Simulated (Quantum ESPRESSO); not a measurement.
# KFeF3 with and without spin polarisation

Aim: the moments that KFeF3 holds when they start parallel.

Calculated with Quantum ESPRESSO 7.5; PBE; plane waves with GBRV 1.5 PBE potentials, no spin-orbit coupling.

## Step 1: Set-up

It takes space group Pm-3m (No. 221, cubic). The conventional cell has a = 4.120 Å, b = 4.120 Å, c = 4.120 Å, α = 90.00°, β = 90.00°, γ = 90.00°. K has 12 F at 2.91 Å nearest. Fe has 6 F at 2.06 Å nearest. Nearest to F lie 2 Fe at 2.06 Å and 4 K at 2.91 Å. Farther neighbours and most contacts between anions are not listed.

The cell comes from the Crystallography Open Database.

## Step 2: Run 1, typed as ferro +

The signs are those of the starting moments on the seeded atoms, the atoms that are given a moment.

ASE passes magmoms on as starting_magnetization. pw.x reads values of 1 or more as Bohr magnetons; where all are smaller, it reads them as fractions of the valence charge.

File pw.py:

```python
from ase import Atoms
from ase.calculators.espresso import Espresso, EspressoProfile

atoms = Atoms(['K', 'Fe', 'F', 'F', 'F'],
    cell=[[4.1198, 0.0, 0.0],
         [0.0, 4.1198, 0.0],
         [0.0, 0.0, 4.1198]],
    scaled_positions=[[0.5, 0.5, 0.5],
         [0.0, 0.0, 0.0],
         [0.5, 0.0, 0.0],
         [0.0, 0.5, 0.0],
         [0.0, 0.0, 0.5]],
    pbc=True,
    magmoms=[0.0, 4.0, 0.0, 0.0, 0.0])
input_data = {
    'control': {'calculation': 'scf', 'prefix': 'pwscf', 'outdir': './tmp', 'disk_io': 'nowf'},
    'system': {'ecutwfc': 40.0, 'ecutrho': 280.0, 'nbnd': 34, 'occupations': 'smearing', 'smearing': 'fd', 'degauss': 0.00734986, 'nspin': 2},
    'electrons': {'conv_thr': 1e-08, 'electron_maxstep': 150, 'mixing_beta': 0.3},
}
atoms.calc = Espresso(
    profile=EspressoProfile(command='mpirun -n 2 pw.x -nk 2', pseudo_dir='pseudo'),
    pseudopotentials={'Fe': 'fe_pbe_v1.5.uspp.F.UPF', 'K': 'k_pbe_v1.4.uspp.F.UPF', 'F': 'f_pbe_v1.4.uspp.F.UPF'},
    input_data=input_data,
    kpts=(6, 6, 6),
    koffset=(0, 0, 0))
atoms.get_potential_energy()
energy = atoms.calc.results['free_energy']
print(f'free energy: {energy:.6f} eV')
print('site moments (muB):', atoms.get_magnetic_moments().round(3))
```

File espresso.pwi:

```
&CONTROL
   calculation      = 'scf'
   outdir           = './tmp'
   prefix           = 'pwscf'
   disk_io          = 'nowf'
   pseudo_dir       = 'pseudo'
/
&SYSTEM
   nbnd             = 34
   ecutwfc          = 40.0
   ecutrho          = 280.0
   occupations      = 'smearing'
   degauss          = 0.00734986
   smearing         = 'fd'
   nspin            = 2
   starting_magnetization(1) = 0.0
   starting_magnetization(2) = 4.0
   starting_magnetization(3) = 0.0
   ntyp             = 3
   nat              = 5
   ibrav            = 0
/
&ELECTRONS
   electron_maxstep = 150
   conv_thr         = 1e-08
   mixing_beta      = 0.3
/
&IONS
/
&CELL
/
&FCP
/
&RISM
/
ATOMIC_SPECIES
K  39.0983 k_pbe_v1.4.uspp.F.UPF
Fe  55.845 fe_pbe_v1.5.uspp.F.UPF
F  18.998403163 f_pbe_v1.4.uspp.F.UPF

K_POINTS automatic
6 6 6  0 0 0

CELL_PARAMETERS angstrom
4.11980000000000 0.00000000000000 0.00000000000000
0.00000000000000 4.11980000000000 0.00000000000000
0.00000000000000 0.00000000000000 4.11980000000000

ATOMIC_POSITIONS angstrom
K  2.0599000000 2.0599000000 2.0599000000  
Fe  0.0000000000 0.0000000000 0.0000000000  
F  2.0599000000 0.0000000000 0.0000000000  
F  0.0000000000 2.0599000000 0.0000000000  
F  0.0000000000 0.0000000000 2.0599000000
```

The run is started by

```sh
OMP_NUM_THREADS=1 python3 pw.py > pw.log
```

Output:

```text
free energy: -6171.029848 eV
site moments (muB): [-2.000e-03  3.418e+00  8.900e-02  8.900e-02  8.900e-02]

--- espresso.pwo ---
Program PWSCF v.7.5 starts

Warning: card &CELL ignored
Warning: card &FCP ignored
Warning: card &RISM ignored

     Message from routine setup:
     using ibrav=0 with symmetry is DISCOURAGED, use correct ibrav instead

     K-points division:     npool     =       2
     Subspace diagonalization in iterative solution of the eigenvalue problem:

     G-vector sticks info
     --------------------
     sticks:   dense  smooth     PW     G-vecs:    dense   smooth      PW
     Sum        1353     777    241                37385    16135    2777

     Using Slab Decomposition

     bravais-lattice index     =            0
     lattice parameter (alat)  =       7.7853  a.u.
     unit-cell volume          =     471.8729 (a.u.)^3
     number of atoms/cell      =            5
     number of atomic types    =            3
     number of electrons       =        46.00
     number of Kohn-Sham states=           34
     kinetic-energy cutoff     =      40.0000  Ry
     charge density cutoff     =     280.0000  Ry
     scf convergence threshold =      1.0E-08
     mixing beta               =       0.3000
     number of iterations used =            8  plain     mixing
     Exchange-correlation=  SLA  PW   PBX  PBC
                           (   1   4   3   4   0   0   0)

     celldm(1)=   7.785294  celldm(2)=   0.000000  celldm(3)=   0.000000
     celldm(4)=   0.000000  celldm(5)=   0.000000  celldm(6)=   0.000000

     crystal axes: (cart. coord. in units of alat)
               a(1) = (   1.000000   0.000000   0.000000 )
               a(2) = (   0.000000   1.000000   0.000000 )
               a(3) = (   0.000000   0.000000   1.000000 )

     reciprocal axes: (cart. coord. in units 2 pi/alat)
               b(1) = (  1.000000  0.000000  0.000000 )
               b(2) = (  0.000000  1.000000  0.000000 )
               b(3) = (  0.000000  0.000000  1.000000 )

     PseudoPot. # 1 for K  read from file:
     k_pbe_v1.4.uspp.F.UPF
     Pseudo is Ultrasoft + core correction, Zval =  9.0
     Generated by new atomic code, or converted to UPF format
     Using radial grid of  841 points,  6 beta functions with:
                l(1) =   0
                l(2) =   0
                l(3) =   1
                l(4) =   1
                l(5) =   2
                l(6) =   2
     Q(r) pseudized with  6 coefficients,  rinner =    1.500   1.500   1.500
                                                       1.500   1.500

     PseudoPot. # 2 for Fe read from file:
     fe_pbe_v1.5.uspp.F.UPF
     Pseudo is Ultrasoft + core correction, Zval = 16.0
     Generated by new atomic code, or converted to UPF format
     Using radial grid of  861 points,  6 beta functions with:
                l(1) =   0
                l(2) =   0
                l(3) =   1
                l(4) =   1
                l(5) =   2
                l(6) =   2
     Q(r) pseudized with  8 coefficients,  rinner =    1.000   1.000   1.000
                                                       1.000   1.000

     PseudoPot. # 3 for F  read from file:
     f_pbe_v1.4.uspp.F.UPF
     Pseudo is Ultrasoft, Zval =  7.0
     Generated by new atomic code, or converted to UPF format
     Using radial grid of  799 points,  4 beta functions with:
                l(1) =   0
                l(2) =   0
                l(3) =   1
                l(4) =   1
     Q(r) pseudized with  8 coefficients,  rinner =    0.950   0.950   0.950

     atomic species   valence    mass     pseudopotential
     K                 9.00    39.09830     K ( 1.00)
     Fe               16.00    55.84500     Fe( 1.00)
     F                 7.00    18.99840     F ( 1.00)

     Starting magnetic structure
     atomic species   magnetization
     K               0.000
     Fe              0.250
     F               0.000

     48 Sym. Ops., with inversion, found

   Cartesian axes

     site n.     atom                  positions (alat units)
         1        K      tau(   1) = (   0.5000000   0.5000000   0.5000000  )
         2        Fe     tau(   2) = (   0.0000000   0.0000000   0.0000000  )
         3        F      tau(   3) = (   0.5000000   0.0000000   0.0000000  )
         4        F      tau(   4) = (   0.0000000   0.5000000   0.0000000  )
         5        F      tau(   5) = (   0.0000000   0.0000000   0.5000000  )

     number of k points=    20  Fermi-Dirac smearing, width (Ry)=  0.0073
                       cart. coord. in units 2pi/alat
        k(    1) = (   0.0000000   0.0000000   0.0000000), wk =   0.0046296
        k(    2) = (   0.0000000   0.0000000   0.1666667), wk =   0.0277778
        k(    3) = (   0.0000000   0.0000000   0.3333333), wk =   0.0277778
        k(    4) = (   0.0000000   0.0000000  -0.5000000), wk =   0.0138889
        k(    5) = (   0.0000000   0.1666667   0.1666667), wk =   0.0555556
        [... 15 further k-points ...]

     Dense  grid:    37385 G-vectors     FFT dimensions: (  45,  45,  45)

     Smooth grid:    16135 G-vectors     FFT dimensions: (  32,  32,  32)

     Check: negative core charge=   -0.000021
     Generating pointlists ...
     new r_m :   0.2917 (alat units)  2.2708 (a.u.) for type    1
     new r_m :   0.2063 (alat units)  1.6057 (a.u.) for type    2
     new r_m :   0.2063 (alat units)  1.6057 (a.u.) for type    3

     Initial potential from superposition of free atoms

     starting charge      44.4966, renormalised to      46.0000
     Starting wfcs are   33 randomized atomic wfcs +    1 random wfcs

     Self-consistent Calculation

     iteration #  1     ecut=    40.00 Ry     beta= 0.30
     Davidson diagonalization with overlap
     ethr =  1.00E-02,  avg # of iterations =  6.5

     Threshold (ethr) on eigenvalues was too large:
     Diagonalizing with lowered threshold

     Davidson diagonalization with overlap
     ethr =  3.02E-04,  avg # of iterations =  2.8

     total energy              =    -453.55881142 Ry
     estimated scf accuracy    <       0.14299380 Ry

     total magnetization       =     4.00 Bohr mag/cell
     absolute magnetization    =     4.00 Bohr mag/cell

     iteration #  2     ecut=    40.00 Ry     beta= 0.30
     Davidson diagonalization with overlap
     ethr =  3.11E-04,  avg # of iterations =  2.4

     total energy              =    -453.55593185 Ry
     estimated scf accuracy    <       0.04243990 Ry

     total magnetization       =     4.00 Bohr mag/cell
     absolute magnetization    =     4.00 Bohr mag/cell

     iteration #  3     ecut=    40.00 Ry     beta= 0.30
     Davidson diagonalization with overlap
     ethr =  9.23E-05,  avg # of iterations =  5.9

     total energy              =    -453.56141567 Ry
     estimated scf accuracy    <       0.00575769 Ry

     total magnetization       =     4.00 Bohr mag/cell
     absolute magnetization    =     4.01 Bohr mag/cell

     [... further iterations left out ...]

     iteration #  7     ecut=    40.00 Ry     beta= 0.30
     Davidson diagonalization with overlap
     ethr =  2.10E-08,  avg # of iterations =  2.0

     total energy              =    -453.56236597 Ry
     estimated scf accuracy    <       0.00000147 Ry

     total magnetization       =     4.00 Bohr mag/cell
     absolute magnetization    =     4.02 Bohr mag/cell

     iteration #  8     ecut=    40.00 Ry     beta= 0.30
     Davidson diagonalization with overlap
     ethr =  3.19E-09,  avg # of iterations =  2.6

     total energy              =    -453.56236713 Ry
     estimated scf accuracy    <       0.00000026 Ry

     total magnetization       =     4.00 Bohr mag/cell
     absolute magnetization    =     4.02 Bohr mag/cell

     iteration #  9     ecut=    40.00 Ry     beta= 0.30
     Davidson diagonalization with overlap
     ethr =  5.69E-10,  avg # of iterations =  3.1

     total energy              =    -453.56236746 Ry
     estimated scf accuracy    <       0.00000007 Ry

     total magnetization       =     4.00 Bohr mag/cell
     absolute magnetization    =     4.02 Bohr mag/cell

     iteration # 10     ecut=    40.00 Ry     beta= 0.30
     Davidson diagonalization with overlap
     ethr =  1.50E-10,  avg # of iterations =  2.1

     Magnetic moment per site  (integrated on atomic sphere of radius R)
     atom   1 (R=0.292)  charge=  7.6836  magn= -0.0016
     atom   2 (R=0.206)  charge= 13.3485  magn=  3.4179
     atom   3 (R=0.206)  charge=  6.6226  magn=  0.0887
     atom   4 (R=0.206)  charge=  6.6226  magn=  0.0887
     atom   5 (R=0.206)  charge=  6.6226  magn=  0.0887

     End of self-consistent calculation

     [... lines left out ...]
     the Fermi energy is     8.1823 ev

!    total energy              =    -453.56236777 Ry
     estimated scf accuracy    <          3.5E-09 Ry
     smearing contrib. (-TS)   =      -0.00873590 Ry
     internal energy E=F+TS    =    -453.55363186 Ry

     The total energy is F=E-TS. E is the sum of the following terms:
     one-electron contribution =    -287.24502383 Ry
     hartree contribution      =     164.95538008 Ry
     xc contribution           =     -66.64577331 Ry
     ewald contribution        =    -264.61821481 Ry

     total magnetization       =     4.00 Bohr mag/cell
     absolute magnetization    =     4.02 Bohr mag/cell

     convergence has been achieved in  10 iterations

=------------------------------------------------------------------------------=
   JOB DONE.
=------------------------------------------------------------------------------=
```

Elapsed: 20 s, on 2 MPI ranks of Intel Xeon Platinum 8488C (Sapphire Rapids), shared host; peak memory 0.42 GiB; 39 s of CPU time.

Spin moment in the atom's sphere by atom:

| atom | spin moment in the atom's sphere (μB) |
| --- | --- |
| K1 | 0.00 |
| Fe2 | 3.42 |
| F3 | 0.09 |
| F4 | 0.09 |
| F5 | 0.09 |

This step gave:

```yaml
smearing_term_ts: 0.1189 eV
magnetization: 4 μB
absolute_magnetization: 4.019 μB
final_state: ferromagnetic
```

## Step 3: Run 2 (no spin polarisation)

Changes to pw.py since step 2:

```diff
@@ -12,7 +12,6 @@
          [0.0, 0.0, 0.5]],
-    pbc=True,
-    magmoms=[0.0, 4.0, 0.0, 0.0, 0.0])
+    pbc=True)
 input_data = {
     'control': {'calculation': 'scf', 'prefix': 'pwscf', 'outdir': './tmp', 'disk_io': 'nowf'},
-    'system': {'ecutwfc': 40.0, 'ecutrho': 280.0, 'nbnd': 34, 'occupations': 'smearing', 'smearing': 'fd', 'degauss': 0.00734986, 'nspin': 2},
+    'system': {'ecutwfc': 40.0, 'ecutrho': 280.0, 'nbnd': 32, 'occupations': 'smearing', 'smearing': 'fd', 'degauss': 0.00734986},
     'electrons': {'conv_thr': 1e-08, 'electron_maxstep': 150, 'mixing_beta': 0.3},
@@ -28,2 +27 @@
 print(f'free energy: {energy:.6f} eV')
-print('site moments (muB):', atoms.get_magnetic_moments().round(3))
```

File espresso.pwi:

```
&CONTROL
   calculation      = 'scf'
   outdir           = './tmp'
   prefix           = 'pwscf'
   disk_io          = 'nowf'
   pseudo_dir       = 'pseudo'
/
&SYSTEM
   nbnd             = 32
   ecutwfc          = 40.0
   ecutrho          = 280.0
   occupations      = 'smearing'
   degauss          = 0.00734986
   smearing         = 'fd'
   ntyp             = 3
   nat              = 5
   ibrav            = 0
/
&ELECTRONS
   electron_maxstep = 150
   conv_thr         = 1e-08
   mixing_beta      = 0.3
/
&IONS
/
&CELL
/
&FCP
/
&RISM
/
ATOMIC_SPECIES
K 39.0983 k_pbe_v1.4.uspp.F.UPF
Fe 55.845 fe_pbe_v1.5.uspp.F.UPF
F 18.998403163 f_pbe_v1.4.uspp.F.UPF

K_POINTS automatic
6 6 6  0 0 0

CELL_PARAMETERS angstrom
4.11980000000000 0.00000000000000 0.00000000000000
0.00000000000000 4.11980000000000 0.00000000000000
0.00000000000000 0.00000000000000 4.11980000000000

ATOMIC_POSITIONS angstrom
K 2.0599000000 2.0599000000 2.0599000000  
Fe 0.0000000000 0.0000000000 0.0000000000  
F 2.0599000000 0.0000000000 0.0000000000  
F 0.0000000000 2.0599000000 0.0000000000  
F 0.0000000000 0.0000000000 2.0599000000
```

The run is started by

```sh
OMP_NUM_THREADS=1 python3 pw.py > pw.log
```

Output:

```text
[banner, memory and clock lines left out]
free energy: -6169.354238 eV

--- espresso.pwo ---
Program PWSCF v.7.5 starts

Warning: card &CELL ignored
Warning: card &FCP ignored
Warning: card &RISM ignored

     Message from routine setup:
     using ibrav=0 with symmetry is DISCOURAGED, use correct ibrav instead

     bravais-lattice index     =            0
     lattice parameter (alat)  =       7.7853  a.u.
     unit-cell volume          =     471.8729 (a.u.)^3
     number of atoms/cell      =            5
     number of atomic types    =            3
     number of electrons       =        46.00
     number of Kohn-Sham states=           32
     kinetic-energy cutoff     =      40.0000  Ry
     charge density cutoff     =     280.0000  Ry
     scf convergence threshold =      1.0E-08
     mixing beta               =       0.3000
     number of iterations used =            8  plain     mixing
     Exchange-correlation=  SLA  PW   PBX  PBC
                           (   1   4   3   4   0   0   0)

     celldm(1)=   7.785294  celldm(2)=   0.000000  celldm(3)=   0.000000
     celldm(4)=   0.000000  celldm(5)=   0.000000  celldm(6)=   0.000000

     crystal axes: (cart. coord. in units of alat)
               a(1) = (   1.000000   0.000000   0.000000 )
               a(2) = (   0.000000   1.000000   0.000000 )
               a(3) = (   0.000000   0.000000   1.000000 )

     reciprocal axes: (cart. coord. in units 2 pi/alat)
               b(1) = (  1.000000  0.000000  0.000000 )
               b(2) = (  0.000000  1.000000  0.000000 )
               b(3) = (  0.000000  0.000000  1.000000 )

     PseudoPot. # 1 for K  read from file:
     k_pbe_v1.4.uspp.F.UPF
     Pseudo is Ultrasoft + core correction, Zval =  9.0

     PseudoPot. # 2 for Fe read from file:
     fe_pbe_v1.5.uspp.F.UPF
     Pseudo is Ultrasoft + core correction, Zval = 16.0

     PseudoPot. # 3 for F  read from file:
     f_pbe_v1.4.uspp.F.UPF
     Pseudo is Ultrasoft, Zval =  7.0

     atomic species   valence    mass     pseudopotential
     K                 9.00    39.09830     K ( 1.00)
     Fe               16.00    55.84500     Fe( 1.00)
     F                 7.00    18.99840     F ( 1.00)

     48 Sym. Ops., with inversion, found

   Cartesian axes

     site n.     atom                  positions (alat units)
         1        K      tau(   1) = (   0.5000000   0.5000000   0.5000000  )
         2        Fe     tau(   2) = (   0.0000000   0.0000000   0.0000000  )
         3        F      tau(   3) = (   0.5000000   0.0000000   0.0000000  )
         4        F      tau(   4) = (   0.0000000   0.5000000   0.0000000  )
         5        F      tau(   5) = (   0.0000000   0.0000000   0.5000000  )

     number of k points=    20  Fermi-Dirac smearing, width (Ry)=  0.0073
                       cart. coord. in units 2pi/alat
        k(    1) = (   0.0000000   0.0000000   0.0000000), wk =   0.0092593
        k(    2) = (   0.0000000   0.0000000   0.1666667), wk =   0.0555556
        k(    3) = (   0.0000000   0.0000000   0.3333333), wk =   0.0555556
        k(    4) = (   0.0000000   0.0000000  -0.5000000), wk =   0.0277778
        k(    5) = (   0.0000000   0.1666667   0.1666667), wk =   0.1111111
        [... 15 further k-points ...]

     Dense  grid:    37385 G-vectors     FFT dimensions: (  45,  45,  45)

     Smooth grid:    16135 G-vectors     FFT dimensions: (  32,  32,  32)

     Check: negative core charge=   -0.000021

     Initial potential from superposition of free atoms

     starting charge      44.4966, renormalised to      46.0000
     Starting wfcs are   33 randomized atomic wfcs

     Self-consistent Calculation

     iteration #  1     ecut=    40.00 Ry     beta= 0.30
     Davidson diagonalization with overlap
     ethr =  1.00E-02,  avg # of iterations =  5.9

     Threshold (ethr) on eigenvalues was too large:
     Diagonalizing with lowered threshold

     Davidson diagonalization with overlap
     ethr =  4.28E-04,  avg # of iterations =  2.5

     total energy              =    -453.44833788 Ry
     estimated scf accuracy    <       0.20639225 Ry

     iteration #  2     ecut=    40.00 Ry     beta= 0.30
     Davidson diagonalization with overlap
     ethr =  4.49E-04,  avg # of iterations =  2.0

     total energy              =    -453.43190952 Ry
     estimated scf accuracy    <       0.06954704 Ry

     [... further iterations left out ...]

     iteration # 10     ecut=    40.00 Ry     beta= 0.30
     Davidson diagonalization with overlap
     ethr =  3.76E-10,  avg # of iterations =  3.0

     total energy              =    -453.43921190 Ry
     estimated scf accuracy    <       0.00000025 Ry

     iteration # 11     ecut=    40.00 Ry     beta= 0.30
     Davidson diagonalization with overlap
     ethr =  3.76E-10,  avg # of iterations =  2.0

     End of self-consistent calculation

     [... lines left out ...]
     the Fermi energy is     7.1001 ev

!    total energy              =    -453.43921269 Ry
     estimated scf accuracy    <          8.7E-09 Ry
     smearing contrib. (-TS)   =      -0.01475413 Ry
     internal energy E=F+TS    =    -453.42445856 Ry

     The total energy is F=E-TS. E is the sum of the following terms:
     one-electron contribution =    -287.25573992 Ry
     hartree contribution      =     164.78383159 Ry
     xc contribution           =     -66.33433542 Ry
     ewald contribution        =    -264.61821481 Ry

     convergence has been achieved in  11 iterations
```

It took 12 s on 2 MPI ranks; peak memory 0.33 GiB; 24 s of CPU time.

Numbers from this step:

* smearing term TS: 0.2007 eV
* final state: non-magnetic (no spin polarisation)

## Step 4: Ranking

An order is kept where moments of 0.15 μB or more survive with the typed signs; meshes match where a doubled cell samples the same k points as the first cell.

Orders:

| start | final state | typed order kept | energy over the lowest (meV a seeded atom) | largest site moment (μB) | net moment (μB a cell of the first run) | mesh matched | CPU time (s) |
| --- | --- | --- | --- | --- | --- | --- | --- |
| ferro + | ferromagnetic | yes | 0 | 3.418 | 4 | yes | 38.73 |
| no spin polarisation | non-magnetic | - | 1676 | 0 | 0 | yes | 23.7 |

## Step 5: Outcome

* state found: ferromagnetic (from ferro +)
* largest site moment: 3.42 μB
* state without moments: 1676 meV a seeded atom higher

In words: No opposed start was run, so this says nothing of the order that the crystal takes. Energies are free energies at an electronic temperature of 1160 K, which lowers moments and differences where the moments are itinerant. No Hubbard term acts here. In such compounds local and semilocal functionals without one often delocalise the d electrons, and can shrink or lose moments and miss the size, sign and order of the couplings. The smearing term is large for its width, so states at the Fermi level are partly filled: at this level the cell is a metal or has a gap of a few widths at most.

[Logs and program files are shortened in this print: banners, set-up blocks, solver, clock and traceback lines can be left out without a mark of their own.]

[Logs are printed without paths, hosts, clocks, repeated set-up lines and the standing remarks that a program may print on its own settings, such as how far it seeks lower states.]

[Hosts, paths, dates, database ids (printed as entryN), source tags and the programs' standing remarks are cut or masked in the printed files.]

[Where a cell is said to come from a database of computed structures, the database is the Materials Project.]
